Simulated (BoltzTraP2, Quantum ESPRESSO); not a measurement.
## LiHF2: deformation potentials from strained cells

Wanted: volume and shear deformation potentials of LiHF2, with elastic constants from the same runs. The cell was relaxed beforehand at this level; its volume lies 1.7 % over that of the starting entry.

Program: Quantum ESPRESSO 7.5. Level of theory: DFT PBEsol, scalar-relativistic, plane waves, PseudoDojo norm-conserving pseudopotentials. Results are calculated unless marked as measured.

### 1. Starting point

It takes space group C2/m (No. 12, monoclinic). Conventional cell: a = 5.134 Å, b = 2.990 Å, c = 4.769 Å, α = 90.00°, β = 114.06°, γ = 90.00°. Nearest to Li lie 6 F at 2.00 to 2.02 Å. H has 2 F at 1.14 Å nearest. Nearest to F lie 1 H at 1.14 Å and 3 Li at 2.00 to 2.02 Å. Farther neighbours and most contacts between anions are not listed.

### 2. Ground state

The self-consistent density of the unstrained cell, on which its band runs build.

Contents of scf.in:

```
&CONTROL
  calculation = 'scf'
  prefix      = 'x'
  outdir      = './tmp'
  pseudo_dir  = './pseudo'
  tprnfor     = .true.
  tstress     = .true.
/
&SYSTEM
  ibrav       = 0
  nat         = 4
  ntyp        = 3
  ecutwfc     = 84.0
  occupations = 'fixed'
  nbnd        = 11
/
&ELECTRONS
  conv_thr         = 1.0d-12
  mixing_beta      = 0.7
  electron_maxstep = 100
/
ATOMIC_SPECIES
 Li      6.9400  Li.upf
 H       1.0080  H.upf
 F      18.9984  F.upf
CELL_PARAMETERS angstrom
     2.559840629   -1.494982430   -0.192182899
     2.559840629    1.494982430   -0.192182899
    -2.854760962    0.000000000    4.580824283
ATOMIC_POSITIONS crystal
 Li     0.000000000   0.000000000   0.000000000
 H      0.000000000   0.000000000   0.500000000
 F      0.183426803   0.183426803   0.760029117
 F      0.816573197   0.816573197   0.239970883
K_POINTS automatic
 8 8 6 0 0 0
```

The run is started by

```sh
> OMP_NUM_THREADS=1 mpirun -n 4 pw.x -nk 4 -in scf.in > scf.out
```

What it wrote:

```text
Program PWSCF v.7.5

     This program is part of the open-source Quantum ESPRESSO suite
     for quantum simulation of materials; please cite
         "P. Giannozzi et al., J. Phys.:Condens. Matter 21 395502 (2009);
         "P. Giannozzi et al., J. Phys.:Condens. Matter 29 465901 (2017);
         "P. Giannozzi et al., J. Chem. Phys. 152 154105 (2020);
     in publications or presentations arising from this work. More details at

     Message from routine setup:
[...]
SCF correction compared to forces is large: reduce conv_thr to get better values

     Computing stress (Cartesian axis) and pressure

          total   stress  (Ry/bohr**3)                   (kbar)     P=        3.35
   0.00002536   0.00000000  -0.00002708            3.73        0.00       -3.98
  -0.00000000   0.00000582   0.00000000           -0.00        0.86        0.00
  -0.00002708  -0.00000000   0.00003720           -3.98       -0.00        5.47

     Writing all to output data dir ./tmp/x.save/ :
     XML data file, charge density, pseudopotentials, collected wavefunctions

   JOB DONE.
[key lines of the parts left out:]
!    total energy              =    -114.04708545 Ry
convergence has been achieved in  10 iterations
```

Run time: 15 s. Hardware: 4 MPI ranks of Arm Neoverse V2, shared host; peak memory 0.08 GiB; 59 s of CPU time.

This step gave:

```yaml
free_energy: -1551.6896 eV
energy_per_atom: -387.9224 eV
volume_per_atom: 8.355 Å³
pressure: 0.3353 GPa
gap_on_the_ground_state_mesh: 8.221 eV
```

At this level the gap is 8.22 eV on the k-mesh of the self-consistent run, which can miss the band edges.

### 3. Curvature at the band edges

The curvature is taken from levels at small steps around each extremum, in 13 directions and at two step lengths.

Contents of bands.in:

```
&CONTROL
  verbosity = 'high'
  calculation = 'bands'
  prefix      = 'x'
  outdir      = './tmp'
  pseudo_dir  = './pseudo'
/
&SYSTEM
  nbnd = 19
  ibrav       = 0
  nat         = 4
  ntyp        = 3
  ecutwfc     = 84.0
  occupations = 'fixed'
/
&ELECTRONS
  diago_full_acc = .true.
  diago_thr_init = 1.0d-9
  conv_thr         = 1.0d-12
  mixing_beta      = 0.7
  electron_maxstep = 100
/
ATOMIC_SPECIES
 Li      6.9400  Li.upf
 H       1.0080  H.upf
 F      18.9984  F.upf
CELL_PARAMETERS angstrom
     2.559840629   -1.494982430   -0.192182899
     2.559840629    1.494982430   -0.192182899
    -2.854760962    0.000000000    4.580824283
ATOMIC_POSITIONS crystal
 Li     0.000000000   0.000000000   0.000000000
 H      0.000000000   0.000000000   0.500000000
 F      0.183426803   0.183426803   0.760029117
 F      0.816573197   0.816573197   0.239970883
K_POINTS crystal
 106
   0.000000000  0.000000000  0.000000000 1
   0.003259290  0.003259290 -0.003634795 1
  -0.001903471  0.001903471  0.000000000 1
  -0.000244695 -0.000244695  0.005832487 1
   0.000958709  0.003650623 -0.002570188 1
   0.003650623  0.000958709 -0.002570188 1
   0.002131641  0.002131641  0.001554003 1
   0.002477692  0.002477692 -0.006694379 1
      [... 98 more points cut here ...]
```

The run is started by

```sh
> OMP_NUM_THREADS=1 mpirun -n 4 pw.x -nk 4 -in bands.in > bands.out
```

What it wrote:

```text
[banner, memory and clock lines left out]
Program PWSCF v.7.5

     Atomic positions and unit cell read from directory:
     ./tmp/x.save/

     Message from routine setup:
     using ibrav=0 with symmetry is DISCOURAGED, use correct ibrav instead

     G-vector sticks info

     bravais-lattice index     =            0
     lattice parameter (alat)  =       5.6137  a.u.
     unit-cell volume          =     225.5325 (a.u.)^3
     number of atoms/cell      =            4
     number of atomic types    =            3
     number of electrons       =        18.00
[...]
22.8160  24.3182  26.4408

          k =-0.0000 0.0038-0.0000 (  2931 PWs)   bands (ev):

[...]
22.8223  24.3168  26.4412

          k =-0.0000 0.0000 0.0038 (  2931 PWs)   bands (ev):

[...]
22.8225  24.3119  26.4410

     [... levels at further points cut ...]
          k =-0.0037-0.0218-0.3620 (  2942 PWs)   bands (ev):

   -40.9316 -21.7050 -20.8061  -5.6717  -2.8527  -1.6972  -1.6758  -1.0941
    -1.0832   8.1395  11.1743  14.9705  18.3941  18.5212  21.4086  23.2923
    23.6813  24.1830  26.0658

     XML data file, pseudopotentials, collected wavefunctions
```

The job ended after 11 s (4 MPI ranks; peak memory 0.09 GiB; 43 s of CPU time).

Numbers from this step:

* gap: 8.221 eV
* least direct gap at the extrema: 8.433 eV

Principal masses from central differences at 0.008 and 0.03 1/Å; none where several bands meet, where no mass tensor could be fitted or where the gap at the point is too small for a parabola; 0.04 and 0.08 1/Å away from Γ, where the plane-wave count jumps with k. Band extrema:

```
      band  point  k1  k2   k3  valleys in the zone  degeneracy  E - E_VBM (eV)  direct gap there (eV)  m1 (m_e)  m2 (m_e)  m3 (m_e)  DOS mass of one valley (m_e)  conductivity mass (m_e)  non-parabolicity (1/eV)
conduction      Γ   0   0    0                    1           1           8.221                  8.433     0.737     0.738      0.76                         0.745                    0.745                        -
   valence      A   0   0  0.5                    1           1               0                  9.203         -         -         -                             -                        -                        -
```

The refined gap is 8.221 eV, within a few meV of the value on the ground-state mesh.

### 4. Ground state of the strained cell: uniform, +1 %

Uniform scaling of the cell gives the volume potentials and the stiffness against it.

The cell differs from the one that the last finished run ended in (a 2.971 → 3.000 Å, b 2.971 → 3.000 Å, c 5.398 → 5.452 Å).

Contents of relax.in:

```
&CONTROL
  calculation   = 'relax'
  prefix        = 'x'
  outdir        = './tmp'
  pseudo_dir    = './pseudo'
  tprnfor       = .true.
  tstress       = .true.
  forc_conv_thr = 2.0d-05
  etot_conv_thr = 1.0d-07
  nstep         = 40
/
&SYSTEM
  ibrav       = 0
  nat         = 4
  ntyp        = 3
  ecutwfc     = 84.0
  occupations = 'fixed'
  nbnd        = 11
/
&ELECTRONS
  conv_thr         = 1.0d-10
  mixing_beta      = 0.7
  electron_maxstep = 100
/
&IONS
/
ATOMIC_SPECIES
 Li      6.9400  Li.upf
 H       1.0080  H.upf
 F      18.9984  F.upf
CELL_PARAMETERS angstrom
     2.585439035   -1.509932254   -0.194104728
     2.585439035    1.509932254   -0.194104728
    -2.883308572    0.000000000    4.626632526
ATOMIC_POSITIONS crystal
 Li     0.000000000   0.000000000   0.000000000
 H      0.000000000   0.000000000   0.500000000
 F      0.183426803   0.183426803   0.760029117
 F      0.816573197   0.816573197   0.239970883
K_POINTS automatic
 6 6 4 0 0 0
```

The run is started by

```sh
> OMP_NUM_THREADS=1 mpirun -n 4 pw.x -nk 4 -in relax.in > relax.out
```

What it wrote:

```text
[banner, memory and clock lines left out]
Program PWSCF v.7.5

     Message from routine setup:
     using ibrav=0 with symmetry is DISCOURAGED, use correct ibrav instead

     G-vector sticks info

     bravais-lattice index     =            0
     lattice parameter (alat)  =       5.6698  a.u.
     unit-cell volume          =     232.3663 (a.u.)^3
     number of atoms/cell      =            4
     number of atomic types    =            3
     number of electrons       =        18.00
[...]
bfgs converged in  12 scf cycles and  11 bfgs steps
     (criteria: energy <  1.0E-07 Ry, force <  2.0E-05 Ry/Bohr)

     End of BFGS Geometry Optimization

     Final energy             =    -114.0468680078 Ry

     File ./tmp/x.bfgs deleted, as requested
Begin final coordinates

ATOMIC_POSITIONS (crystal)
[...]
F                0.1808278869        0.1808278869        0.7586198288
F                0.8191721131        0.8191721131        0.2413801712
End final coordinates

     XML data file, charge density, pseudopotentials, collected wavefunctions
[key lines of the parts left out:]
!    total energy              =    -114.04686801 Ry
convergence has been achieved in   2 iterations
```

The job ended after 43 s (4 MPI ranks; peak memory 0.11 GiB; 2.8 min of CPU time).

Relaxation path:

```
step  energy less that of the first step (eV)  largest force (eV/Å)
   1                                   0.0000                0.2082
   2                                  -0.0012                0.0810
   3                                  -0.0015                0.0128
   4                                  -0.0015                0.0124
   5                                  -0.0015                0.0118
   6                                  -0.0015                0.0111
   7                                  -0.0015                0.0100
   8                                  -0.0015                0.0084
   9                                  -0.0015                0.0060
  10                                  -0.0016                0.0023
  11                                  -0.0016                0.0001
  12                                  -0.0016                0.0000
```

The atoms that moved most (Å):

```
atom      dx     dy      dz  length
  F4   0.009  0.000   0.006   0.011
  F3  -0.009  0.000  -0.006   0.011
```

Final coordinates:

```cif
data_structure
_symmetry_space_group_name_H-M 'P 1'
_symmetry_Int_Tables_number 1
_cell_length_a 3.0003
_cell_length_b 3.0003
_cell_length_c 5.4515
_cell_angle_alpha 120.708
_cell_angle_beta 120.708
_cell_angle_gamma 60.431
_cell_volume 34.43
loop_
_atom_site_label
_atom_site_type_symbol
_atom_site_fract_x
_atom_site_fract_y
_atom_site_fract_z
_atom_site_occupancy
Li1 Li 0.00000 0.00000 0.00000 1
H2 H 0.00000 0.00000 0.50000 1
F3 F 0.18083 0.18083 0.75862 1
F4 F 0.81917 0.81917 0.24138 1
```

A gap read on the k-mesh alone can miss the band edges.

The relaxation ends 0.4 meV an atom lower, with a largest force of 2.8e-5 eV/Å.

### 5. Strained cell: uniform, +1 %

The levels at the band extrema in this cell.

Contents of bands.in:

```
&CONTROL
  verbosity = 'high'
  calculation   = 'bands'
  prefix        = 'x'
  outdir        = './tmp'
  pseudo_dir    = './pseudo'
/
&SYSTEM
  nbnd = 16
  ibrav       = 0
  nat         = 4
  ntyp        = 3
  ecutwfc     = 84.0
  occupations = 'fixed'
/
&ELECTRONS
  diago_full_acc = .true.
  diago_thr_init = 1.0d-9
  conv_thr         = 1.0d-10
  mixing_beta      = 0.7
  electron_maxstep = 100
/
ATOMIC_SPECIES
 Li      6.9400  Li.upf
 H       1.0080  H.upf
 F      18.9984  F.upf
CELL_PARAMETERS angstrom
     2.585439035   -1.509932254   -0.194104728
     2.585439035    1.509932254   -0.194104728
    -2.883308572    0.000000000    4.626632526
ATOMIC_POSITIONS crystal
 Li     0.000000000   0.000000000   0.000000000
 H      0.000000000   0.000000000   0.500000000
 F      0.180827887   0.180827887   0.758619829
 F      0.819172113   0.819172113   0.241380171
K_POINTS crystal
 2
   0.000000000  0.000000000  0.000000000 1
   0.000000000  0.000000000  0.500000000 1
```

The run is started by

```sh
> OMP_NUM_THREADS=1 mpirun -n 4 pw.x -nk 4 -in bands.in > bands.out
```

What it wrote:

```text
[banner, memory and clock lines left out]
Program PWSCF v.7.5

     Atomic positions and unit cell read from directory:
     ./tmp/x.save/

     Message from routine setup:
     using ibrav=0 with symmetry is DISCOURAGED, use correct ibrav instead

     Message from routine divide_et_impera:
     suboptimal parallelization: some nodes have no k-points

     G-vector sticks info

     bravais-lattice index     =            0
     lattice parameter (alat)  =       5.6698  a.u.
     unit-cell volume          =     232.3663 (a.u.)^3
     number of atoms/cell      =            4
[...]
Band Structure Calculation
     Davidson diagonalization with overlap

     Computing kpt #:     1  of     1 on this pool

     ethr =  1.00E-09,  avg # of iterations = 29.0

     End of band structure calculation

          k = 0.0000 0.0000 0.0000 (  3015 PWs)   bands (ev):

   -41.2420 -22.0773 -20.6466  -6.8670  -1.6958  -1.6831  -1.5785  -1.4898
    -1.4836   6.7954  11.5184  15.3574  17.0739  18.2371  18.5541  21.9812

          k = 0.0255 0.0000 0.3402 (  3020 PWs)   bands (ev):

   -41.2418 -21.8477 -20.9597  -5.8352  -3.0264  -1.8818  -1.8583  -1.3035
    -1.2795   7.8167  10.6412  14.6202  17.9371  18.1162  20.8824  22.7860

     XML data file, pseudopotentials, collected wavefunctions
```

Elapsed: 1.1 s, on 4 MPI ranks; peak memory 0.11 GiB.

From the highest filled level of the list; bands 1 to 9 are filled. Levels at the listed points:

```
k1  k2   k3  band 7 (eV)  band 8 (eV)  band 9 (eV)  band 10 (eV)  band 11 (eV)  band 12 (eV)
 0   0    0      -0.2991      -0.2104      -0.2041         8.075          12.8         16.64
 0   0  0.5      -0.5788       -0.024            0         9.096         11.92          15.9
```

### 6. Ground state of the strained cell: uniform, -1 %

The same strain reversed: the difference of the two runs gives the linear term.

The cell differs from the one that the last finished run ended in (a 3.000 → 2.941 Å, b 3.000 → 2.941 Å, c 5.452 → 5.344 Å).

Changes to relax.in since step 4:

```diff
@@ -31,5 +31,5 @@
 CELL_PARAMETERS angstrom
-     2.585439035   -1.509932254   -0.194104728
-     2.585439035    1.509932254   -0.194104728
-    -2.883308572    0.000000000    4.626632526
+     2.534242223   -1.480032606   -0.190261070
+     2.534242223    1.480032606   -0.190261070
+    -2.826213352    0.000000000    4.535016040
 ATOMIC_POSITIONS crystal
```

The run is started by

```sh
> OMP_NUM_THREADS=1 mpirun -n 4 pw.x -nk 4 -in relax.in > relax.out
```

What it wrote:

```text
[banner, memory and clock lines left out]
Program PWSCF v.7.5

     Message from routine setup:
     using ibrav=0 with symmetry is DISCOURAGED, use correct ibrav instead

     G-vector sticks info

     bravais-lattice index     =            0
     lattice parameter (alat)  =       5.5576  a.u.
     unit-cell volume          =     218.8339 (a.u.)^3
     number of atoms/cell      =            4
     number of atomic types    =            3
     number of electrons       =        18.00
[...]
bfgs converged in  11 scf cycles and  10 bfgs steps
     (criteria: energy <  1.0E-07 Ry, force <  2.0E-05 Ry/Bohr)

     End of BFGS Geometry Optimization

     Final energy             =    -114.0465149300 Ry

     File ./tmp/x.bfgs deleted, as requested
Begin final coordinates

ATOMIC_POSITIONS (crystal)
[...]
F                0.1859705082        0.1859705082        0.7613880713
F                0.8140294918        0.8140294918        0.2386119287
End final coordinates

     XML data file, charge density, pseudopotentials, collected wavefunctions
[key lines of the parts left out:]
!    total energy              =    -114.04651493 Ry
convergence has been achieved in   3 iterations
```

The job ended after 40 s (4 MPI ranks; peak memory 0.11 GiB).

Relaxation path:

```
step  energy less that of the first step (eV)  largest force (eV/Å)
   1                                   0.0000                0.2242
   2                                  -0.0013                0.0685
   3                                  -0.0015                0.0143
   4                                  -0.0015                0.0140
   5                                  -0.0015                0.0137
   6                                  -0.0015                0.0129
   7                                  -0.0015                0.0114
   8                                  -0.0016                0.0089
   9                                  -0.0016                0.0050
  10                                  -0.0016                0.0006
  11                                  -0.0016                0.0002
```

The atoms that moved most (Å):

```
atom      dx     dy      dz  length
  F3   0.009  0.000   0.005   0.010
  F4  -0.009  0.000  -0.005   0.010
```

The relaxed structure:

```cif
data_structure
_symmetry_space_group_name_H-M 'P 1'
_symmetry_Int_Tables_number 1
_cell_length_a 2.9409
_cell_length_b 2.9409
_cell_length_c 5.3436
_cell_angle_alpha 120.708
_cell_angle_beta 120.708
_cell_angle_gamma 60.431
_cell_volume 32.43
loop_
_atom_site_label
_atom_site_type_symbol
_atom_site_fract_x
_atom_site_fract_y
_atom_site_fract_z
_atom_site_occupancy
Li1 Li 0.00000 0.00000 0.00000 1
H2 H 0.00000 0.00000 0.50000 1
F3 F 0.18597 0.18597 0.76139 1
F4 F 0.81403 0.81403 0.23861 1
```

The relaxation ends 0.4 meV an atom lower, with a largest force of 1.9e-4 eV/Å.

### 7. Strained cell: uniform, -1 %

Changes to bands.in since step 5:

```diff
@@ -27,5 +27,5 @@
 CELL_PARAMETERS angstrom
-     2.585439035   -1.509932254   -0.194104728
-     2.585439035    1.509932254   -0.194104728
-    -2.883308572    0.000000000    4.626632526
+     2.534242223   -1.480032606   -0.190261070
+     2.534242223    1.480032606   -0.190261070
+    -2.826213352    0.000000000    4.535016040
 ATOMIC_POSITIONS crystal
@@ -33,4 +33,4 @@
  H      0.000000000   0.000000000   0.500000000
- F      0.180827887   0.180827887   0.758619829
- F      0.819172113   0.819172113   0.241380171
+ F      0.185970508   0.185970508   0.761388071
+ F      0.814029492   0.814029492   0.238611929
 K_POINTS crystal
```

The run is started by

```sh
> OMP_NUM_THREADS=1 mpirun -n 4 pw.x -nk 4 -in bands.in > bands.out
```

What it wrote:

```text
[banner, memory and clock lines left out]
Program PWSCF v.7.5

     Atomic positions and unit cell read from directory:
     ./tmp/x.save/

     Message from routine setup:
     using ibrav=0 with symmetry is DISCOURAGED, use correct ibrav instead

     Message from routine divide_et_impera:
     suboptimal parallelization: some nodes have no k-points

     G-vector sticks info

     bravais-lattice index     =            0
     lattice parameter (alat)  =       5.5576  a.u.
     unit-cell volume          =     218.8339 (a.u.)^3
     number of atoms/cell      =            4
[...]
Band Structure Calculation
     Davidson diagonalization with overlap

     Computing kpt #:     1  of     1 on this pool

     ethr =  1.00E-09,  avg # of iterations = 27.0

     End of band structure calculation

          k = 0.0000 0.0000 0.0000 (  2833 PWs)   bands (ev):

   -40.6166 -21.8241 -20.2826  -6.6414  -1.2773  -1.2511  -1.1149  -1.0894
    -1.0877   7.5043  12.2458  16.5078  17.9469  19.1985  19.4630  22.8905

          k = 0.0255 0.0000 0.3402 (  2834 PWs)   bands (ev):

   -40.6163 -21.5545 -20.6553  -5.4762  -2.7002  -1.4844  -1.4622  -0.8695
    -0.8576   8.4453  11.6928  15.3037  18.9141  18.9813  21.9833  23.9999

     XML data file, pseudopotentials, collected wavefunctions
```

Elapsed: 1.1 s, on 4 MPI ranks; peak memory 0.11 GiB; 4 s of CPU time.

From the highest filled level of the list; bands 1 to 9 are filled. Levels at the listed points:

```
k1  k2   k3  band 7 (eV)  band 8 (eV)  band 9 (eV)  band 10 (eV)  band 11 (eV)  band 12 (eV)
 0   0    0      -0.2573      -0.2319      -0.2301         8.362          13.1         17.37
 0   0  0.5      -0.6046       -0.012            0         9.303         12.55         16.16
```

(Part 1 of 3 ends here.)

[Launcher and loader lines and one remark on files are left out of these logs.]

[Logs are printed without paths, hosts, clocks, repeated set-up lines and the standing remarks that a program may print on its own settings, such as how far it seeks lower states.]

[Hosts, paths, dates, database ids (printed as entryN), source tags and the programs' standing remarks are cut or masked in the printed files.]
